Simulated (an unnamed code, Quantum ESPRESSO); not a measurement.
# LiAl3 (Pm-3m): zone-centre phonons, part 3 of 3

Wanted: the vibrations of LiAl3 (Pm-3m) at Γ, by two programs.

Quantum ESPRESSO 7.5; DFT LDA, scalar-relativistic, plane waves, JTH PAW pseudopotentials.

So far, highest optical zone-centre mode (no LO-TO term) (cm⁻¹): step 6 (zone-centre analysis) 366; step 8 (ASR crystal) 366.

### 9. Cross-check with the unnamed code

The same cell goes through another code, with its own cutoff. The potentials differ. Its k mesh is centred on Γ.

This step: DFT LDA, scalar-relativistic, plane waves, PAW (unnamed code).

Input file input.yaml:

```yaml
crystal:
  lattice:
    - [3.960654147, 0.0, 0.0]
    - [0.0, 3.960654147, 0.0]
    - [0.0, 0.0, 3.960654147]
  atoms:
    - { symbol: Li, position: [0.0, 0.0, 0.0] }
    - { symbol: Al, position: [0.5, 0.5, 0.0] }
    - { symbol: Al, position: [0.5, 0.0, 0.5] }
    - { symbol: Al, position: [0.0, 0.5, 0.5] }
kpoints:
  mp_grid: { grid: [8, 8, 8] }
hamiltonian:
  xc: lda
scf:
  occupations: { method: cold, width: 0.27211 }
output:
  eigenvalues: true
phonons:
  method: dfpt
```

Launch:

```bash
> dft run input.yaml --threads 4 --pin off --max-ram 8192MiB --backend cpu --events-out ev --progress --plain --runs-dir out
```

Numbers of over 12 decimals in the logs are rounded to 6 here.

Output:

```text
zone centre: on kpoints.mp_grid the ground state, and the responses unless they are solved on pairs of k-points, stand on 125 of the mesh's 512 k-points, reduced under 8 symmetry operations, with k and −k counted as one. Each operation leaves every solved displacement unchanged or reverses it
Engine: dft, aarch64-unknown-linux-gnu
Pseudopotentials: kind: paw
Pseudopotential: Li, paw, valence charge 3, recommended cutoff 420 eV (normal), Li.paw
Pseudopotential: Al, paw, valence charge 3, recommended cutoff 420 eV (normal), Al.paw
Functional definition: SPW92
  exchange = slater_x
  correlation = pw_c
Crystal: 4 atoms, lattice volume = 62.130 Å³
Basis set: ecut = 420 eV, 1213 PW (Γ), exchange–correlation on 54×54×54 points (8 copies of the dense FFT grid, shifted against one another)
Bands: 10, of which v1, the nominal top of the filled ones, is band 6 counted from 1 (5 counted from 0)
Symmetry: 48 space group operations
k-points: 125 of 512 (irreducible under 8 space group operations)
Non-local potential: Li, projectors of the file, l = 0: 3, l = 1: 2, l = 2: 1
Non-local potential: Al, projectors of the file, l = 0: 2, l = 1: 2, l = 2: 1
PAW form: soft (Blöchl's): semilocal exchange-correlation on the pseudo side does not see the compensation charge
PAW frozen core: Al, regenerated for the run's functional, and the local potential with it (the file was generated under x = pbe(κ = 0.804, μ = 0.219515), c = pbe(β = 0.066725))
PAW one-centre angular grid: Li, 110 points (default); XC on 64 Gauss nodes
PAW one-centre angular grid: Al, 110 points (default); XC on 64 Gauss nodes
Initial density: superposition of atomic densities (neutral atoms: chi_scale 0, normalization atom), corrected by the library's trained network
Initial wavefunctions: pseudopotential atomic-orbital guess
Functional: x = slater, c = lda
SCF iter   1: F=—  HF=-1740.713160 eV  |F-HF|=—  |Δ(HF+E_count)|=         —  Δρ=3.99e-3  dr2=9.45e-3  ethr=1.77e-3  ⟨swp⟩=5.4  Hψ=8890  notcnv=0
preconditioner: auto → none  [metal: Δε(μ)=0.042 eV  Ē_g=6.816 eV  σ=0.272 eV  W_gap=0.11  n_scr=6 (ndim 8)  ℏωp=14.9 eV  f_vac=0.000  D(μ)=1.52/eV (n_scr^D=6)  sad-step TF]
SCF iter   2: F=—  HF=-1740.706951 eV  |F-HF|=—  |Δ(HF+E_count)|=   6.21e-3  S|Δr|=    0.00e0  Δρ=2.17e-3  dr2=3.32e-3  ethr=7.87e-5  ⟨swp⟩=2.0  Hψ=2375  notcnv=0
SCF iter   3: F=—  HF=-1740.705020 eV  |F-HF|=—  |Δ(HF+E_count)|=   1.93e-3  S|Δr|=    0.00e0  Δρ=2.12e-4  dr2=3.86e-5  ethr=2.77e-5  ⟨swp⟩=2.0  Hψ=1966  notcnv=0
SCF iter   4: F=—  HF=-1740.705006 eV  |F-HF|=—  |Δ(HF+E_count)|=   1.39e-5  S|Δr|=    0.00e0  Δρ=6.19e-5  dr2=5.62e-6  ethr=3.21e-7  ⟨swp⟩=2.3  Hψ=1987  notcnv=0
SCF iter   5: F=—  HF=-1740.705004 eV  |F-HF|=—  |Δ(HF+E_count)|=   2.58e-6  S|Δr|=    0.00e0  Δρ=1.00e-5  dr2=5.47e-8  ethr=4.69e-8  ⟨swp⟩=2.1  Hψ=1782  notcnv=0
SCF iter   6: F=—  HF=-1740.705004 eV  |F-HF|=—  |Δ(HF+E_count)|=   1.58e-7  S|Δr|=    0.00e0  Δρ=3.55e-7  dr2=9.24e-11  ethr=4.56e-10  ⟨swp⟩=2.4  Hψ=1850  notcnv=0
SCF iter   7: F=-1740.705004 eV  HF=-1740.705004 eV  |F-HF|=1.36e-12  |Δ(HF+E_count)|=  3.64e-12  S|Δr|=    0.00e0  Δρ=7.74e-8  dr2=2.42e-12  ethr=1.00e-12  ⟨swp⟩=5.2  Hψ=4928  notcnv=0
SCF 1 converged in 7 iterations: F = -1740.705004 eV  dr2 = 2.42e-12
  greatest PAW one-centre occupation: 1.000 electrons in one spin orbital (limit 2), on the Li atom at site 0 (counted from 0), in its partial waves of l = 0
DFPT response loops at Γ: preconditioner auto → Kerker (q_TF=auto, 2.074 Å⁻¹) (partly filled bands, converged f_vac=0.000); β = 1.00, the filter's whole step (`scf.mixing.beta` (0.50) is not read by the response loops under this deck's `scf.mixing.preconditioner`; to damp them name `kerker` or `kerker_dos`, under which they read `scf.mixing.beta`, and type it under 1.00, their step now; both keys bind the ground state too); Broyden in place of MSR1
SCF converged after 7 iterations
Stability not checked: this state was not tested for a lower state beside it, because cold or Methfessel-Paxton smearing, or corrected tetrahedra, fill the levels in a way that the test cannot read (fill_not_monotonic; see scf.lower_state_search)
Free energy (F): -1740.705004 eV
Harris-Foulkes:  -1740.705004 eV  (|F-HF|=1.36e-12)
Internal energy: -1740.692736 eV  (E = F + TS)
E sigma→0 (E₀):  -1740.700914 eV
Entropy (-TS):   -0.012268 eV (-3.067 meV/atom)
Fermi energy:    6.723490 eV
--- Per-component energies (eV) ---
  E_band       = -51.340985
  E_kinetic    = 91.089221
  E_local      = -93.015812  (includes V_loc(G=0)·N_el)
  E_nonlocal   = 0.723228
  E_hartree    = 37.682722
  E_xc         = -128.640542
  E_vxc        = -101.725872  (∫ρ·V_xc dr)
  E_paw        = -1348.655599  (= ΣΔE_a)
  E_vpaw       = -23.777201  (= ΣTr[D̂ρ^β])
  E_aug_tail   = 0.000008  (compensation charges beyond the density's cutoff)
  E_ewald      = -300.043111
  E_core_change = 0.167150  (= ΣΔE_core)
  E_smearing   = -0.012268  (= −TS)
  E_closure    = 0.000000  (closes the sum)
  Σ components = -1740.705004   (vs F -1740.705004, Δ=0.00e0)
--- Band table (eV; the first three rows and the last of 125) ---
  k-point 0: bands = ["-38.5071", "-3.4600", "4.6700", "4.6700", "4.6700", "5.9982", "5.9982", "7.9901", "13.1377", "13.1377"]
  k-point 1: bands = ["-38.5070", "-3.3273", "3.3282", "4.8028", "4.8028", "6.1418", "7.0227", "8.6134", "11.3619", "11.3619"]
  k-point 2: bands = ["-38.5069", "-2.9367", "1.6765", "5.1989", "5.1989", "6.5698", "7.4976", "9.6249", "9.6249", "10.6770"]
  k-point 124: bands = ["-38.5059", "2.1127", "2.8063", "2.8063", "2.8063", "3.2462", "3.2462", "3.2462", "7.7320", "18.7375"]
--- Phonons (Γ-DFPT): 3 representative perturbations + reference, on 125 of 512 k-points (Σ response iterations 9) ---
  k mesh reduced under 8 symmetry operations, with k and −k counted as one. Each operation leaves every solved displacement unchanged or reverses it
  ASR residual: 1.848e-5 → 0.000e0 eV/Å²; symmetrization residual: 2.088e-7 eV/Å²
  ASR residual per site (eV/Å²): 1.85e-5 1.10e-5 1.10e-5 1.10e-5
  Γ frequencies (cm⁻¹): 0.00 0.00 0.00 216.35 216.35 216.35 266.79 266.79 266.79 364.70 364.70 364.70
  non-analytic LO–TO correction: not included (Born effective charges unavailable; polar crystals: no LO–TO splitting at Γ)
```

Elapsed: 8.5 s, on 4 threads of Arm Neoverse V1, shared host; peak memory 0.56 GiB; 31 s of CPU time.

This step gave:

| Quantity | Value |
| --- | --- |
| sum-rule residual before enforcement | 1.85e-5 eV/Å² |
| highest optical zone-centre mode (no LO-TO term) | 364.7 cm⁻¹ |
| lowest optical zone-centre mode | 216.3 cm⁻¹ |

### 10. The two compared: QE JTH and the unnamed code, PAW

Numbers from this step:

```yaml
root_mean_square_difference: 0.64 cm⁻¹
largest_difference: 1.05 cm⁻¹
```

Frequencies side by side, by row:

```csv
q (reciprocal lattice),mode,QE JTH (cm⁻¹),"unnamed code, PAW (cm⁻¹)"
0 0 0,1,0,0
0 0 0,2,0,0
0 0 0,3,0,0
0 0 0,4,216.6,216.3
0 0 0,5,216.6,216.3
0 0 0,6,216.6,216.3
0 0 0,7,266.6,266.8
0 0 0,8,266.6,266.8
0 0 0,9,266.6,266.8
0 0 0,10,365.8,364.7
0 0 0,11,365.8,364.7
0 0 0,12,365.8,364.7
```

At the zone centre the largest difference (acoustic modes at Γ apart) is 0.3 % of the highest mode.

### 11. Results

| Property | Result |
| --- | --- |
| space group after relaxation | Pm-3m |
| volume per atom | 15.5 Å³ |
| highest optical zone-centre mode (no LO-TO term) | 365.8 cm⁻¹ |
| lowest optical zone-centre mode | 216.6 cm⁻¹ |
| imaginary optical modes at the zone centre (no q mesh in this session) | none |
| largest difference from the unnamed code, PAW | 1.05 cm⁻¹ |

In words: At the LDA level the optical modes of LiAl3 (Pm-3m) at the zone centre run from 217 to 366 cm⁻¹. Of the 9 optical modes, 3 are silent and 6 are infrared active alone. QE JTH and the unnamed code, PAW differ by 0.6 cm⁻¹ in the root mean square and by 1.1 cm⁻¹ at most, 0.3 % of the highest mode compared (acoustic modes at Γ left out); the two use different potentials, and the cell was not relaxed for the second set. These are harmonic frequencies at zero temperature: anharmonic shifts and linewidths and thermal expansion are left out. In a metal the frequencies hang on the k mesh and the smearing, most of all near Kohn anomalies. The structure comes from a database and need not be the phase that is stable at ambient conditions.

[Host names and launcher messages were left out of these logs when they were recorded.]

[Logs are printed without paths, hosts, clocks, repeated set-up lines and the standing remarks that a program may print on its own settings, such as how far it seeks lower states.]

[Hosts, paths, dates, database ids (printed as entryN), source tags and the programs' standing remarks are cut or masked in the printed files.]
